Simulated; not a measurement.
## ZrSi: the spin part of the Knight shift

Aim: the contact shift that conduction electrons give to the nuclei of ZrSi, and how far it is converged.

Program: an electronic-structure code. Level of theory: DFT, PBE, plane-wave PAW, default files (PAW set soft_2), collinear spin, scalar-relativistic. Results are calculated unless marked as measured.

## 1. The starting structure

It takes space group Cmcm (No. 63, orthorhombic). Conventional cell: a = 3.764 Å, b = 9.917 Å, c = 3.748 Å, α = 90.00°, β = 90.00°, γ = 90.00°. Nearest to Zr lie 7 Si at 2.74 to 2.91 Å. Nearest to Si lie 2 Si at 2.43 Å and 7 Zr at 2.74 to 2.91 Å. Farther neighbours are not listed.

The cell is an entry of the Crystallography Open Database; it need not be the form that is stable at ambient conditions.

## 2. The crystal in a Zeeman field

A field acting on the spins alone polarises the electrons at the Fermi level, and through exchange the cores. The spin density that this leaves at a nucleus gives the contact field (2μ₀/3) μB ρ_s, and its ratio to B is the isotropic contact shift K; the spin-dipolar anisotropy is not included. The field, 400 T, is far above laboratory fields so that the moment stands clear of numerical noise; it splits the spins by 46 meV, against a smearing of 70 meV. The net moment comes from states near the Fermi level, so the mesh must be dense.

input.yaml

```yaml
crystal:
  lattice:
    - [1.882, -4.9585, 0.0]
    - [1.882, 4.9585, 0.0]
    - [0.0, 0.0, 3.748]
  atoms:
    - { symbol: Zr, position: [0.6456, 0.3544, 0.25] }
    - { symbol: Zr, position: [0.3544, 0.6456, 0.75] }
    - { symbol: Si, position: [0.9224, 0.0776, 0.25] }
    - { symbol: Si, position: [0.0776, 0.9224, 0.75] }
kpoints:
  mp_grid: { grid: [12, 12, 12] }
scf:
  lower_state_search: "off"
  occupations: { method: fermi_dirac, width: 0.07 }
  convergence: { dr2_threshold: 1.0e-10 }
hamiltonian:
  xc: pbe
output:
  efg: { contact_densities: true, quadrupole_moments_barn: { Zr: -0.176 } }
  forces: false
  dos: { de: 0.02 }
  write_density: true
  write_potential: true
  elf: true
  volumetric_format: npy
magnetization:
  spin_polarized: true
  magnetic_field: 400
```

Command:

```sh
$ dft run input.yaml --threads 4 --pin off --max-ram 8192MiB --backend cpu --events-out ev --progress --plain --runs-dir out
```

Numbers of over 12 decimals in the logs are rounded to 6 here.

Log:

```text
[a pick of lines, long numbers rounded; other set-up, energy and force rows are left out]
Functional definition: PBE
Basis set: ecut = 420 eV, 1359 PW (Γ)
Symmetry: 8 space group operations
k-points: 301 of 1728
SCF iter   1: F=—  HF=-9640.644789 eV  |F-HF|=—  |Δ(HF+E_count)|=         —  Δρ=2.92e-2 (↑2.59e-2 ↓2.92e-2)  dr2=3.56e-1  dr2_m=3.96e-1  M=3.013 μB ∫|m|=3.013 μB  ethr=1.60e-3  ⟨swp⟩=1.0  Hψ=83149  notcnv=0
SCF iter   2: F=—  HF=-9642.797846 eV  |F-HF|=—  |Δ(HF+E_count)|=         —  Δρ=2.64e-2 (↑2.64e-2 ↓2.20e-2)  dr2=4.98e-1  dr2_m=2.71e-1  M=0.490 μB ∫|m|=0.556 μB  β_m=0.30  ethr=1.11e-3  ⟨swp⟩=2.4  Hψ=20638  notcnv=0
preconditioner: auto → Kerker (q_TF=auto, 2.395 Å⁻¹)  [metal: Δε(μ)=0.002 eV  Ē_g=6.542 eV  σ=0.070 eV  W_gap=0.01  n_scr=12 (ndim 8)  ℏωp=17.8 eV  f_vac=0.000  D(μ)=1.66/eV (n_scr^D=8)]
SCF iter   3: F=—  HF=-9642.921541 eV  |F-HF|=—  |Δ(HF+E_count)|=   1.24e-1  Δρ=1.98e-2 (↑1.98e-2 ↓1.68e-2)  dr2=2.95e-1  dr2_m=1.52e-1  M=0.357 μB ∫|m|=0.421 μB  β_m=0.30  ethr=1.11e-3  ⟨swp⟩=1.5  Hψ=15058  notcnv=0  defer=9
SCF iter   4: F=—  HF=-9642.943873 eV  |F-HF|=—  |Δ(HF+E_count)|=   2.23e-2  Δρ=1.19e-2 (↑1.12e-2 ↓1.19e-2)  dr2=1.39e-2  dr2_m=8.32e-2  M=0.270 μB ∫|m|=0.331 μB  β_m=0.30  ethr=9.21e-4  ⟨swp⟩=3.1  Hψ=25792  notcnv=0  defer=17
SCF iter   5: F=—  HF=-9643.000187 eV  |F-HF|=—  |Δ(HF+E_count)|=   5.63e-2  Δρ=8.69e-3 (↑8.46e-3 ↓8.69e-3)  dr2=2.91e-3  dr2_m=4.66e-2  M=0.207 μB ∫|m|=0.261 μB  β_m=0.30  ethr=4.33e-5  ⟨swp⟩=2.0  Hψ=22638  notcnv=0  defer=66
SCF iter   6: F=—  HF=-9643.033115 eV  |F-HF|=—  |Δ(HF+E_count)|=   3.29e-2  Δρ=6.41e-3 (↑6.41e-3 ↓6.36e-3)  dr2=1.25e-4  dr2_m=2.61e-2  M=0.163 μB ∫|m|=0.209 μB  β_m=0.30  ethr=9.09e-6  ⟨swp⟩=2.5  Hψ=20887  notcnv=0  defer=66
SCF iter   7: F=—  HF=-9643.052239 eV  |F-HF|=—  |Δ(HF+E_count)|=   1.91e-2  Δρ=4.79e-3 (↑4.79e-3 ↓4.77e-3)  dr2=2.65e-5  dr2_m=1.47e-2  M=0.130 μB ∫|m|=0.169 μB  β_m=0.30  ethr=3.90e-7  ⟨swp⟩=2.0  Hψ=23178  notcnv=0  defer=66
SCF iter   8: F=—  HF=-9643.063237 eV  |F-HF|=—  |Δ(HF+E_count)|=   1.10e-2  Δρ=3.60e-3 (↑3.59e-3 ↓3.60e-3)  dr2=7.68e-6  dr2_m=8.27e-3  M=0.106 μB ∫|m|=0.139 μB  β_m=0.30  ethr=8.28e-8  ⟨swp⟩=2.4  Hψ=23623  notcnv=0  defer=66
SCF iter   9: F=—  HF=-9643.069585 eV  |F-HF|=—  |Δ(HF+E_count)|=   6.35e-3  Δρ=2.71e-3 (↑2.70e-3 ↓2.71e-3)  dr2=6.54e-6  dr2_m=4.70e-3  M=0.088 μB ∫|m|=0.115 μB  β_m=0.65  ethr=2.40e-8  ⟨swp⟩=3.2  Hψ=26790  notcnv=0  defer=66
SCF iter  10: F=—  HF=-9643.078600 eV  |F-HF|=—  |Δ(HF+E_count)|=         —  Δρ=2.22e-4 (↑2.20e-4 ↓2.22e-4)  dr2=4.52e-7  dr2_m=3.12e-5  M=0.025 μB ∫|m|=0.025 μB  β_m=0.65  ethr=2.04e-8  ⟨swp⟩=7.6  Hψ=62244  notcnv=0  defer=166
SCF iter  11: F=—  HF=-9643.078639 eV  |F-HF|=—  |Δ(HF+E_count)|=   3.96e-5  Δρ=1.02e-4 (↑1.02e-4 ↓1.02e-4)  dr2=1.51e-7  dr2_m=6.67e-6  M=0.028 μB ∫|m|=0.028 μB  β_m=0.82  ethr=1.41e-9  ⟨swp⟩=2.0  Hψ=28073  notcnv=0  defer=166
SCF iter  12: F=—  HF=-9643.078652 eV  |F-HF|=—  |Δ(HF+E_count)|=   1.26e-5  Δρ=1.04e-5 (↑1.04e-5 ↓1.02e-5)  dr2=6.43e-9  dr2_m=6.72e-8  M=0.030 μB ∫|m|=0.030 μB  β_m=0.91  ethr=4.73e-10  ⟨swp⟩=3.1  Hψ=26939  notcnv=0  defer=166
SCF iter  13: F=—  HF=-9643.078652 eV  |F-HF|=—  |Δ(HF+E_count)|=   2.37e-7  Δρ=5.87e-7 (↑5.87e-7 ↓5.68e-7)  dr2=8.94e-11  dr2_m=2.03e-10  M=0.030 μB ∫|m|=0.030 μB  β_m=0.96  ethr=1.00e-12  ⟨swp⟩=3.0  Hψ=49547  notcnv=0
SCF iter  14: F=-9643.078652 eV  HF=-9643.078652 eV  |F-HF|=7.28e-12  |Δ(HF+E_count)|=  5.24e-10  Δρ=1.10e-7 (↑1.10e-7 ↓1.03e-7)  dr2=1.03e-11  dr2_m=6.05e-12  M=0.030 μB ∫|m|=0.030 μB  β_m=0.98  ethr=1.00e-12  ⟨swp⟩=3.0  Hψ=29495  notcnv=0
SCF iter  15: F=-9643.078652 eV  HF=-9643.078652 eV  |F-HF|=0.00e0  |Δ(HF+E_count)|=  1.82e-11  Δρ=1.81e-8 (↑1.81e-8 ↓1.58e-8)  dr2=6.52e-13  dr2_m=1.06e-13  M=0.030 μB ∫|m|=0.030 μB  ethr=1.00e-12  ⟨swp⟩=1.0  Hψ=28799  notcnv=0
SCF converged after 15 iterations
Magnetization: 0.0299 μB (16.0150 up, 15.9850 down)
Absolute magnetization: 0.0299 μB (∫|ρ↑−ρ↓|, with the PAW one-centre terms)
Per-site moments (μB) at R_I (Å): [(0.00721869, 1.130322), (0.00721869, 1.130322), (0.00102195, 1.000324), (0.00102195, 1.000324)]
Free energy (F): -9643.078652 eV
Fermi energy:    13.740226 eV
--- PAW observables at the nuclei: V_zz in 10²¹ V/m², potentials from the cell's mean, atoms counted from 1 ---
  atom   1  Zr V_zz =    -1.840213   η = 0.2017   by run symmetry: allowed   C_q = +7.8313 MHz
            electrostatic potential = -5928.096350 V   contact ρ = 490513.041549 e/Å³   contact ρ_s (e/Å³): all electrons -0.009957, valence -0.002546
  atom   2  Zr V_zz =    -1.840213   η = 0.2017   by run symmetry: allowed   C_q = +7.8313 MHz
            electrostatic potential = -5928.096350 V   contact ρ = 490513.041549 e/Å³   contact ρ_s (e/Å³): all electrons -0.009957, valence -0.002546
  atom   3  Si V_zz =    -1.599410   η = 0.4495   by run symmetry: allowed
            electrostatic potential = -1366.428535 V   contact ρ = 12810.339466 e/Å³   contact ρ_s (e/Å³): all electrons -0.005032, valence -0.004813
  atom   4  Si V_zz =    -1.599410   η = 0.4495   by run symmetry: allowed
            electrostatic potential = -1366.428535 V   contact ρ = 12810.339466 e/Å³   contact ρ_s (e/Å³): all electrons -0.005032, valence -0.004813
--- Band table (eV; the first three rows and the last of 602) ---
  k-point 0 ↑: bands = ["-35.0032", "-34.9287", "-13.2711", "-13.1134", "-13.0949", "-12.9738", "-12.8885", "-12.8677", "2.2452", "6.8021", "10.3161", "11.1066", "11.1149", "11.2049", "12.9391", "14.1778", "14.2298", "14.8424", "15.2005", "15.7578", "16.0237", "17.0560"]
  k-point 1 ↑: bands = ["-35.0014", "-34.9295", "-13.2639", "-13.1201", "-13.0918", "-12.9749", "-12.9019", "-12.8727", "2.3247", "6.8350", "10.3230", "10.3766", "11.1680", "11.7697", "12.8263", "13.7079", "14.1781", "14.9052", "15.5451", "15.6719", "16.1371", "17.3256"]
  k-point 2 ↑: bands = ["-34.9964", "-34.9319", "-13.2432", "-13.1376", "-13.0831", "-12.9782", "-12.9386", "-12.8880", "2.5598", "6.8860", "9.5348", "10.5457", "11.0764", "12.2338", "12.4861", "12.9772", "14.1341", "15.0865", "15.6253", "15.9310", "16.3335", "17.9208"]
  k-point 300 ↓: bands = ["-34.9074", "-34.9074", "-13.2667", "-13.2667", "-12.9675", "-12.9675", "-12.8301", "-12.8301", "5.1955", "5.1955", "8.9938", "8.9938", "11.7940", "11.7940", "12.5484", "12.5484", "14.3417", "14.3417", "15.1864", "15.1864", "16.8341", "16.8341"]
```

Wall time 8.7 s (4 threads of AMD EPYC 9B45 (Zen 5), shared host); peak memory 0.99 GiB.

The moment is 0.0299 μB a cell, a spin susceptibility of 10.4 × 10⁻⁶ emu per mole of atoms. With 7.769 T for 1 e/Å³:

| site | nucleus | contact shift (ppm) | from valence states | rest (mostly cores) |
| --- | --- | --- | --- | --- |
| Zr | 91Zr | -193 | -49 | -144 |
| Si | 29Si | -98 | -93 | -4.3 |

The split depends on the files: semicore shells that they treat as valence count in the first part.

## 3. Is the response linear?

The shift is a ratio that holds only while the moment grows in step with the field, so the field is doubled.

Changes to input.yaml since step 2:

```diff
@@ -21,9 +21,4 @@
   forces: false
-  dos: { de: 0.02 }
-  write_density: true
-  write_potential: true
-  elf: true
-  volumetric_format: npy
 magnetization:
   spin_polarized: true
-  magnetic_field: 400
+  magnetic_field: 800
```

Log:

```text
[a pick of lines, long numbers rounded; other set-up, energy and force rows are left out]
[...]
Basis set: ecut = 420 eV, 1359 PW (Γ)
[... 1 set-up line as in the run before ...]
k-points: 301 of 1728
[...]
SCF converged after 16 iterations
Magnetization: 0.0600 μB (16.0300 up, 15.9700 down)
Absolute magnetization: 0.0600 μB (∫|ρ↑−ρ↓|, with the PAW one-centre terms)
Per-site moments (μB) at R_I (Å): [(0.014467, 1.130322), (0.014467, 1.130322), (0.00204792, 1.000324), (0.00204792, 1.000324)]
Free energy (F): -9643.079692 eV
Fermi energy:    13.738897 eV
[...]
atom   1  Zr V_zz =    -1.836593   η = 0.2009   by run symmetry: allowed   C_q = +7.8159 MHz
[...]
atom   2  Zr V_zz =    -1.836593   η = 0.2009   by run symmetry: allowed   C_q = +7.8159 MHz
[...]
atom   3  Si V_zz =    -1.600411   η = 0.4496   by run symmetry: allowed
[...]
atom   4  Si V_zz =    -1.600411   η = 0.4496   by run symmetry: allowed
[...]
```

Wall time 8.6 s (4 threads); peak memory 0.99 GiB; 32 s of CPU time.

The moment goes from 0.0299 to 0.0600 μB, a factor of 2.00, and the shift of Zr from -193 to -193 ppm. The response is linear on all sites, to 3 % of the larger of shift and valence part or 3 ppm; the largest move is +1 ppm, on Zr.

## 4. Other settings

Each row names what differs in the settings from the first run, the PAW files staying the same unless named (PBE, default files (PAW set soft_2), mesh 12×12×12, fermi dirac smearing of 0.07 eV, cutoff 420 eV, 400 T). Shifts in ppm; times on 4 threads of AMD EPYC 9B45 (Zen 5), shared host.

| run | time | χ_s (10⁻⁶ emu/mol) | Zr | Si |
| --- | --- | --- | --- | --- |
| first run | 8.7 s | 10.4 | -193 | -98 |
| fermi dirac 0.15 eV | 8 s | 12.6 | -227 | -84 |
| mesh 6×6×6 | 1.9 s | 8.97 | -259 | -104 |
| mesh 13×13×12, volume × 0.960 | 7.9 s | 9.47 | -153 | -83 |

## 5. Results

```json
{
  "91Zr contact shift": "-193 ppm",
  "29Si contact shift": "-98 ppm",
  "spin susceptibility": "10.4 × 10⁻⁶ emu per mole of atoms"
}
```

In words: The spin part of the Knight shift is -193 ppm on Zr and -98 ppm on Si in the first run. For its size, with shifts under 60 ppm counted as 60, Zr moves most with the settings. Widening the smearing to 0.15 eV changes the shift of Zr by -34 ppm. No row of the table has a finer mesh on this cell, so the value may still hold a sampling error; the coarser mesh 6×6×6 differs by -66 ppm on Zr. Over the rows of this table on the first cell the shift spans -259 to -193 ppm on Zr and -104 to -84 ppm on Si. 1 further run of this session (failed, refused or on trial settings) is not shown. The orbital shift is left out; on d- and f-block metals such as Zr it can be large.

[Logs are printed without paths, hosts, clocks, repeated set-up lines and the standing remarks that a program may print on its own settings, such as how far it seeks lower states.]

[Hosts, paths, dates, database ids (printed as entryN), source tags and the programs' standing remarks are cut or masked in the printed files.]
